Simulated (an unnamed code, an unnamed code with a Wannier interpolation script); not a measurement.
**From a coarse GW mesh to bands everywhere: GaS (P6_3/mmc)**

Wanted: quasiparticle gap and band widths of GaS (P6_3/mmc) over the whole zone.

Calculated with the unnamed code; LDA, Wannier functions and G0W0, plane waves, PAW.

**The experiments to reproduce.**

- Gap 3.05 eV: direct gap; 77 K; bulk crystal (earlier work) (quoted in “Vapor-liquid-solid growth of highly-mismatched semiconductor nanowires with high-fidelity van der Waals layer stacking”, 2022, arxiv:2211.03366).

- Gap 2.58 eV: gap from photoconductivity onset (indirect); photoconductivity spectroscopy; 300 K; bulk crystal (layered crystal grown by chemical vapour transport with I2) (“Photoelectric Properties of GaS1−xSex (0 ≤ x ≤ 1) Layered Crystals”, 2024, pmc:11054839).

- Gap 2.52 eV: optical gap from photocurrent edge; photoconductivity spectroscopy; bulk crystal (thick flake, 300-350 nm, on Au electrodes) (“Growth and Liquid-Phase Exfoliation of GaSe1−xSx Crystals”, 2022, pmc:9605154).

Report form: the programs' logs are mostly left out.

## (1) The structure

The structure is hexagonal, space group P6_3/mmc (No. 194). Conventional cell: a = 3.585 Å, b = 3.585 Å, c = 15.500 Å, α = 90.00°, β = 90.00°, γ = 120.00°. Nearest to Ga lie 3 S at 2.34 Å and 1 Ga at 2.48 Å. Nearest to S lie 3 Ga at 2.34 Å. Farther neighbours and most contacts between anions are not listed.

The cell and positions come from the Crystallography Open Database and are kept as given unless a step says otherwise. The default PAW set here is soft_2. Its files were made with PBE.

## (2) LDA bands

Levels along a band path, at the cheap level, show where the edges lie and whether the meshes to come will hold them.

This step: DFT, LDA, plane waves, PAW.

The input, input.yaml:

```yaml
crystal:
  lattice:
    - [3.585, 0.0, 0.0]
    - [-1.7925, 3.1047010726, 0.0]
    - [0.0, 0.0, 15.5]
  atoms:
    - { symbol: Ga, position: [0.3333333333, 0.6666666667, 0.17] }
    - { symbol: Ga, position: [0.6666666667, 0.3333333333, 0.67] }
    - { symbol: Ga, position: [0.3333333333, 0.6666666667, 0.33] }
    - { symbol: Ga, position: [0.6666666667, 0.3333333333, 0.83] }
    - { symbol: S, position: [0.3333333333, 0.6666666667, 0.6] }
    - { symbol: S, position: [0.6666666667, 0.3333333333, 0.1] }
    - { symbol: S, position: [0.3333333333, 0.6666666667, 0.9] }
    - { symbol: S, position: [0.6666666667, 0.3333333333, 0.4] }
kpoints:
  mp_grid: { grid: [6, 6, 2] }
  band_path:
    path:
      - [[0.0, 0.0, 0.0], [0.5, 0.0, 0.0], [0.33333333, 0.33333333, 0.0], [0.0, 0.0, 0.0], [0.0, 0.0, 0.5], [0.5, 0.0, 0.5], [0.33333333, 0.33333333, 0.5], [0.0, 0.0, 0.5]]
      - [[0.5, 0.0, 0.5], [0.5, 0.0, 0.0]]
      - [[0.33333333, 0.33333333, 0.5], [0.33333333, 0.33333333, 0.0]]
    npoints: 10
hamiltonian:
  xc: lda
scf:
  occupations: { method: fermi_dirac, width: 0.02 }
  n_extra_bands: 91
output:
  eigenvalues: true
  fatbands: true
  write_density: true
  write_potential: true
  elf: true
  volumetric_format: npy
```

Run with:

```bash
dft run input.yaml --threads 2 --pin off --max-ram 92160MiB --backend cuda --events-out ev --progress --plain --runs-dir out --devices 1 --max-vram 13GiB  # rebuilt from the run's record
```

It took 9.9 s on 1 × NVIDIA H100 80GB HBM3 (shared by 6 runs) with 2 threads of AMD EPYC 7R13 (Zen 3), shared host; peak memory 1.1 GiB.

This step gave:

```
filled bands         : 38
gap                  : 1.400 eV
valence top at       : Γ
conduction bottom at : Γ
least direct gap     : 1.400 eV
```

The gap is direct, at Γ.

Electronic bands along the path, in eV, zero at the top of the highest nominally filled band:

| point | band 35 | band 36 | band 37 | band 38 | band 39 | band 40 | band 41 | band 42 |
| --- | --- | --- | --- | --- | --- | --- | --- | --- |
| Γ | -1.52 | -1.42 | -1.42 | 0.00 | 1.40 | 2.15 | 2.63 | 2.84 |
| halfway | -2.24 | -2.07 | -1.04 | -0.61 | 2.19 | 2.58 | 2.64 | 2.70 |
| M | -2.60 | -2.38 | -2.26 | -1.68 | 1.43 | 1.46 | 1.93 | 2.19 |
| halfway | -2.71 | -2.25 | -2.22 | -1.67 | 2.15 | 2.17 | 2.28 | 2.93 |
| K | -2.38 | -2.38 | -2.00 | -2.00 | 1.64 | 2.20 | 3.00 | 3.00 |
| halfway | -2.68 | -2.32 | -0.98 | -0.79 | 2.83 | 2.96 | 3.09 | 3.20 |
| Γ | -1.52 | -1.42 | -1.42 | 0.00 | 1.40 | 2.15 | 2.63 | 2.84 |
| halfway | -1.43 | -1.43 | -1.30 | -0.26 | 1.58 | 2.09 | 2.65 | 2.80 |
| A | -1.45 | -1.45 | -0.78 | -0.78 | 1.89 | 1.89 | 2.72 | 2.72 |
| halfway | -2.12 | -2.12 | -0.76 | -0.76 | 2.34 | 2.34 | 2.68 | 2.68 |
| L | -2.60 | -2.60 | -1.97 | -1.97 | 1.63 | 1.63 | 1.86 | 1.86 |
| halfway | -2.45 | -2.45 | -1.89 | -1.89 | 2.16 | 2.16 | 2.56 | 2.56 |
| H | -2.58 | -2.58 | -1.86 | -1.86 | 1.88 | 1.88 | 2.89 | 2.89 |
| halfway | -2.74 | -2.74 | -0.84 | -0.84 | 2.94 | 2.94 | 3.11 | 3.11 |
| A | -1.45 | -1.45 | -0.78 | -0.78 | 1.89 | 1.89 | 2.72 | 2.72 |
| jump to L | -2.60 | -2.60 | -1.97 | -1.97 | 1.63 | 1.63 | 1.86 | 1.86 |
| halfway | -2.61 | -2.44 | -2.18 | -1.76 | 1.46 | 1.60 | 1.84 | 2.09 |
| M | -2.60 | -2.38 | -2.26 | -1.68 | 1.43 | 1.46 | 1.93 | 2.19 |
| jump to H | -2.58 | -2.58 | -1.86 | -1.86 | 1.88 | 1.88 | 2.89 | 2.89 |
| halfway | -2.49 | -2.49 | -1.92 | -1.92 | 1.70 | 2.09 | 2.94 | 2.94 |
| K | -2.38 | -2.38 | -2.00 | -2.00 | 1.64 | 2.20 | 3.00 | 3.00 |

Electrostatic potential energy in the ac plane at fractional y = 0.333, with atoms of Ga and S within 0.2 Å of it. With pseudopotentials it is smooth inside the atoms' cores, unlike the true potential.

Values in eV, 24 rows by 14 columns, each cell a mean:
```
 11  10  10  10  11  11  11  11  11  11  11  11  11  11
  8   7   6   6   7   9   9   9   9   9   9   9   9   9
  6   4   4   4   5   6   4   0  -4  -6  -5  -2   2   5
  5   7   7   7   6   2  -7 -16 -17 -16 -17 -17 -12  -2
  6   8   9   9   7   3  -5 -15 -16 -16 -16 -16 -10   0
  9   9  10   9   9   8   6   2  -1  -3  -2   1   4   7
  8   9   9   9   8   7   4  -3  -7  -9  -8  -5   1   5
  6   8   9   8   7   2  -8 -17 -17 -16 -16 -17 -13  -3
  5   6   6   6   6   3  -4 -13 -16 -17 -16 -15  -8   0
  6   4   4   4   5   6   6   5   2   1   1   4   6   7
  9   8   8   8   9   9  10  10  10  10  10  10  10  10
 11  11  11  11  11  11  11  11  11  11  11  11  11  11
 11  11  11  11  11  10  10   8   6   5   5   7   9  10
  8  10  10  10   9   6   0 -16 -24 -25 -25 -20  -7   4
  6   7   7   7   6   4  -7 -28 -29 -25 -27 -29 -17  -1
  5   3   2   2   4   5   4  -2  -9 -13 -11  -5   2   5
  5   4   3   3   5   7   8   9   9   9   9   9   8   7
  8   8   7   8   8   9   9  10  10  10  10  10  10   9
  8   7   6   7   7   8   9  10  10  10  10  10   9   9
  5   3   1   2   4   6   7   7   7   7   7   7   7   7
  5   4   4   4   5   4   1 -11 -20 -23 -21 -15  -4   3
  6   8   8   8   7   4  -8 -29 -28 -24 -26 -29 -18  -1
  9  10  10  10  10   8   4  -7 -15 -18 -17 -10   0   6
 11  11  11  11  11  11  11  10   9   9   9  10  10  11
```
Columns run along a (3.6 Å; values clipped at the 3rd and 97th percentile), rows up along c (15.5 Å). Atoms in or near the plane, at fractional coordinates: Ga at (0.67, 0.67), Ga at (0.67, 0.83), S at (0.67, 0.10), S at (0.67, 0.40).

Valence density in the ac plane at fractional y = 0.333, with atoms of Ga and S within 0.2 Å of it. It is the smooth field of the valence electrons, not physical close to the nuclei.

Ten steps, logarithmic in the rise over the least value, from '0' (0 e/Å³) to '9' (29 e/Å³), each cell a mean:
```
00000000000000
01111000000000
11111111122111
11111124798531
00000114788521
00000011222110
00000012233210
00000125899631
11111113676421
11111111111111
00100000000000
00000000000000
00000001111100
00000122333321
10001123212332
11111112222221
00110000000000
00000000000000
00000000000000
01110011111110
11111122323221
10001123212332
00000012233221
00000000010000
```
Columns run along a (3.6 Å), rows up along c (15.5 Å). Atoms in or near the plane, at fractional coordinates: Ga at (0.67, 0.67), Ga at (0.67, 0.83), S at (0.67, 0.10), S at (0.67, 0.40).

## (3) Wannier functions (Ga:4s Ga:4p S:3p) on 12×12×4

Localised functions give a small Hamiltonian that interpolates between mesh points at no cost.

This step: maximally localised Wannier functions, LDA, plane waves, PAW.

input.yaml, the sections that differ from step 2:

```yaml
kpoints:
  mp_grid: { grid: [6, 6, 2] }
scf:
  occupations: { method: fixed }
  n_extra_bands: 91
output:
  wannier:
    kmesh: [12, 12, 4]
    projections:
      - { species: Ga, l: s, shell: 4 }
      - { species: Ga, l: p, shell: 4 }
      - { species: S, l: p, shell: 3 }
    minimise: true
    write_hr: true
    seedname: w
    conv_tol: 1.0e-07
    max_iter: 4000
    disentanglement:
      window: [-1.71, 16.25]
      frozen_window: [-1.71, 10.5]
      conv_tol: 1.0e-08
# crystal, hamiltonian: as in step 2
```

The job ended after 31 s (1 × NVIDIA H100 80GB HBM3 (shared by 6 runs) with 2 threads; peak memory 2.3 GiB; 39 s of CPU time).

w.win, one line in 2:

```text
! dft wannier90 interface
! states of the run's bands (counted from 1): 1-61
num_wann  = 28
conv_tol = 1e-7
dis_win_min = -1.71
dis_froz_min = -1.71
dis_num_iter = 10000
guiding_centres = true

Ang
      -1.7925000000094649        3.104701072583606                      0.0
end unit_cell_cart
begin atoms_frac
Ga        0.6666666666666666       0.3333333333333333                     0.67
Ga        0.6666666666666666       0.3333333333333333                     0.83
S         0.6666666666666666       0.3333333333333333                      0.1
S         0.6666666666666666       0.3333333333333333                      0.4
```

Numbers from this step:

| Property | Result |
| --- | --- |
| gauge-invariant spread | 77.72 Å² |
| diagonal spread | 0.6380 Å² |
| off-diagonal spread | 8.811 Å² |
| total spread | 87.17 Å² |
| least projectability | 0.1300 |
| localisation steps | 34 |
| disentanglement steps | 246 |
| r.m.s. interpolation error | 0.001074 eV |
| r.m.s. error near the gap | 0.001313 eV |

Near the gap the model misses directly solved bands by 1.3 meV r.m.s. and by 12 meV at most in the window tested. This tests the starting bands, not the corrections carried with them.

Wannier functions, by row:

| function | x (Å) | y (Å) | z (Å) | spread (Å²) | nearest atom | distance (Å) |
| --- | --- | --- | --- | --- | --- | --- |
| 1 | 0.631 | 2.434 | 2.785 | 3.668 | Ga1 | 0.744 |
| 2 | 2.424 | 0.67 | 10.54 | 3.668 | Ga2 | 0.744 |
| 3 | -0.631 | 2.434 | 4.965 | 3.668 | Ga3 | 0.744 |
| 4 | 2.424 | 0.67 | 12.71 | 3.668 | Ga4 | 0.744 |
| 5 | 0 | 2.07 | 1.865 | 4.359 | Ga1 | 0.77 |
| 6 | -0.631 | 2.434 | 2.785 | 3.668 | Ga1 | 0.744 |
| 7 | 0 | 1.341 | 2.785 | 3.668 | Ga1 | 0.744 |
| 8 | 1.792 | 1.035 | 9.615 | 4.359 | Ga2 | 0.77 |
| 9 | 1.161 | 0.67 | 10.54 | 3.668 | Ga2 | 0.744 |
| 10 | 1.792 | 1.764 | 10.54 | 3.668 | Ga2 | 0.744 |
| 11 | 0 | 2.07 | 5.885 | 4.359 | Ga3 | 0.77 |
| 12 | 0.631 | 2.434 | 4.965 | 3.668 | Ga3 | 0.744 |
| 13 | 0 | 1.341 | 4.965 | 3.668 | Ga3 | 0.744 |
| 14 | 1.792 | 1.035 | 13.63 | 4.359 | Ga4 | 0.77 |
| 15 | 1.161 | 0.67 | 12.71 | 3.668 | Ga4 | 0.744 |
| 16 | 1.792 | 1.764 | 12.71 | 3.668 | Ga4 | 0.744 |
| 17 | 0.151 | 2.157 | 9.205 | 2.143 | S5 | 0.198 |
| 18 | -0.151 | 2.157 | 9.205 | 2.143 | S5 | 0.198 |
| 19 | 0 | 1.896 | 9.205 | 2.143 | S5 | 0.198 |
| 20 | 1.642 | 0.948 | 1.455 | 2.143 | S6 | 0.198 |
| 21 | 1.943 | 0.948 | 1.455 | 2.143 | S6 | 0.198 |
| 22 | 1.792 | 1.209 | 1.455 | 2.143 | S6 | 0.198 |
| 23 | 0.151 | 2.157 | 14.04 | 2.143 | S7 | 0.198 |
| 24 | -0.151 | 2.157 | 14.04 | 2.143 | S7 | 0.198 |
| 25 | 0 | 1.896 | 14.04 | 2.143 | S7 | 0.198 |
| 26 | 1.943 | 0.948 | 6.295 | 2.143 | S8 | 0.198 |
| 27 | 1.642 | 0.948 | 6.295 | 2.143 | S8 | 0.198 |
| 28 | 1.792 | 1.209 | 6.295 | 2.143 | S8 | 0.198 |

Frozen up to 4.40 eV; above it the model need not follow the bands. Electronic bands along the path, in eV, zero at the valence-band top:

| point | band 35 | band 36 | band 37 | band 38 | band 39 | band 40 | band 41 | band 42 |
| --- | --- | --- | --- | --- | --- | --- | --- | --- |
| Γ | -1.52 | -1.42 | -1.42 | 0.00 | 1.40 | 2.15 | 2.63 | 2.84 |
| halfway | -2.24 | -2.07 | -1.04 | -0.61 | 2.19 | 2.58 | 2.64 | 2.70 |
| M | -2.60 | -2.38 | -2.26 | -1.68 | 1.43 | 1.46 | 1.93 | 2.19 |
| halfway | -2.71 | -2.25 | -2.22 | -1.67 | 2.15 | 2.17 | 2.28 | 2.93 |
| K | -2.38 | -2.38 | -2.00 | -2.00 | 1.64 | 2.20 | 3.00 | 3.00 |
| halfway | -2.68 | -2.32 | -0.98 | -0.79 | 2.83 | 2.96 | 3.09 | 3.20 |
| Γ | -1.52 | -1.42 | -1.42 | 0.00 | 1.40 | 2.15 | 2.63 | 2.84 |
| halfway | -1.43 | -1.43 | -1.30 | -0.26 | 1.58 | 2.09 | 2.65 | 2.80 |
| A | -1.46 | -1.46 | -0.78 | -0.78 | 1.89 | 1.89 | 2.72 | 2.72 |
| halfway | -2.12 | -2.12 | -0.76 | -0.76 | 2.34 | 2.34 | 2.68 | 2.68 |
| L | -2.60 | -2.60 | -1.97 | -1.97 | 1.63 | 1.63 | 1.86 | 1.86 |
| halfway | -2.45 | -2.45 | -1.89 | -1.89 | 2.16 | 2.16 | 2.56 | 2.56 |
| H | -2.58 | -2.58 | -1.86 | -1.86 | 1.88 | 1.88 | 2.89 | 2.89 |
| halfway | -2.74 | -2.74 | -0.84 | -0.84 | 2.94 | 2.94 | 3.11 | 3.11 |
| A | -1.46 | -1.46 | -0.78 | -0.78 | 1.89 | 1.89 | 2.72 | 2.72 |
| jump to L | -2.60 | -2.60 | -1.97 | -1.97 | 1.63 | 1.63 | 1.86 | 1.86 |
| halfway | -2.61 | -2.44 | -2.18 | -1.76 | 1.46 | 1.60 | 1.84 | 2.09 |
| M | -2.60 | -2.38 | -2.26 | -1.68 | 1.43 | 1.46 | 1.93 | 2.19 |
| jump to H | -2.58 | -2.58 | -1.86 | -1.86 | 1.88 | 1.88 | 2.89 | 2.89 |
| halfway | -2.49 | -2.49 | -1.92 | -1.92 | 1.70 | 2.09 | 2.94 | 2.94 |
| K | -2.38 | -2.38 | -2.00 | -2.00 | 1.64 | 2.20 | 3.00 | 3.00 |

The same for Kohn-Sham, solved directly:

| point | band 35 | band 36 | band 37 | band 38 | band 39 | band 40 | band 41 | band 42 |
| --- | --- | --- | --- | --- | --- | --- | --- | --- |
| Γ | -1.52 | -1.42 | -1.42 | 0.00 | 1.40 | 2.15 | 2.63 | 2.84 |
| M | -2.60 | -2.38 | -2.26 | -1.68 | 1.43 | 1.46 | 1.93 | 2.19 |
| K | -2.38 | -2.38 | -2.00 | -2.00 | 1.64 | 2.20 | 3.00 | 3.00 |
| Γ | -1.52 | -1.42 | -1.42 | 0.00 | 1.40 | 2.15 | 2.63 | 2.84 |
| A | -1.45 | -1.45 | -0.78 | -0.78 | 1.89 | 1.89 | 2.72 | 2.72 |
| L | -2.60 | -2.60 | -1.97 | -1.97 | 1.63 | 1.63 | 1.86 | 1.86 |
| H | -2.58 | -2.58 | -1.86 | -1.86 | 1.88 | 1.88 | 2.89 | 2.89 |
| A | -1.45 | -1.45 | -0.78 | -0.78 | 1.89 | 1.89 | 2.72 | 2.72 |
| L | -2.60 | -2.60 | -1.97 | -1.97 | 1.63 | 1.63 | 1.86 | 1.86 |
| M | -2.60 | -2.38 | -2.26 | -1.68 | 1.43 | 1.46 | 1.93 | 2.19 |
| H | -2.58 | -2.58 | -1.86 | -1.86 | 1.88 | 1.88 | 2.89 | 2.89 |
| K | -2.38 | -2.38 | -2.00 | -2.00 | 1.64 | 2.20 | 3.00 | 3.00 |

## (4) G0W0 at every point of the mesh: 6×6×2 mesh, 719 empty bands, screening to 150 eV

Now the one-shot GW correction: screening in the RPA, then the self-energy of the levels asked for.

This step: G0W0 on LDA, plane waves, PAW.

input.yaml, the sections that differ from step 3:

```yaml
scf:
  occupations: { method: fixed }
gw:
  n_empty_bands: 719
  ecut_chi: 150.0
  qp_bands: [v14, c8]
  screening: { model: contour_deformation }
# crystal, kpoints, hamiltonian: as in step 3
# output: removed
```

Run time: 3.4 min. Hardware: 1 × NVIDIA H100 80GB HBM3 (shared by 6 runs) with 2 threads; peak memory 2.4 GiB; 5.1 min of CPU time.

This step gave:

- bands summed: 757
- RPA ε∞ on this mesh (eigenvalues): 5.878, 7.266, 7.266
- plane waves in the screening matrix: 739
- q-points in the mesh: 72
- G0W0 gap on the mesh: 2.373 eV
- k of the valence top: 0, 0, 0
- k of the conduction bottom: 0, -0.5, 0
- starting gap on the mesh: 1.400 eV
- Z at the valence top: 0.7614
- Z at the conduction bottom: 0.7913
- least direct G0W0 gap on the computed points: 2.606 eV

The gap on the mesh goes from 1.40 eV to 2.37 eV, a correction of +0.97 eV, though a band edge has moved to another state.

## (5) Interpolating the corrections

A script adds the corrections, carried to the Wannier functions and back, to the LDA levels, along the path and on a 26×26×4 mesh.

- G0W0 gap over the zone: 2.373 eV
- valence top at: Γ
- conduction bottom at: M
- starting gap over the zone: 1.400 eV
- least direct G0W0 gap: 2.606 eV
- G0W0 gap on the mesh: 2.373 eV
- valence width, start: 7.664 eV
- valence width, G0W0: 7.628 eV
- gap by a rigid shift: 2.373 eV

(Part 1 of 2 ends here.)

[Paths, hosts, dates, memory and timing lines, banners, echoed tables and standing remarks are left out of the program output.]

[Logs are printed without paths, hosts, clocks, repeated set-up lines and the standing remarks that a program may print on its own settings, such as how far it seeks lower states.]

[Runs of the session that timed out or met a known fault of the program may be left out.]

[Hosts, paths, dates, database ids (printed as entryN), source tags and the programs' standing remarks are cut or masked in the printed files.]
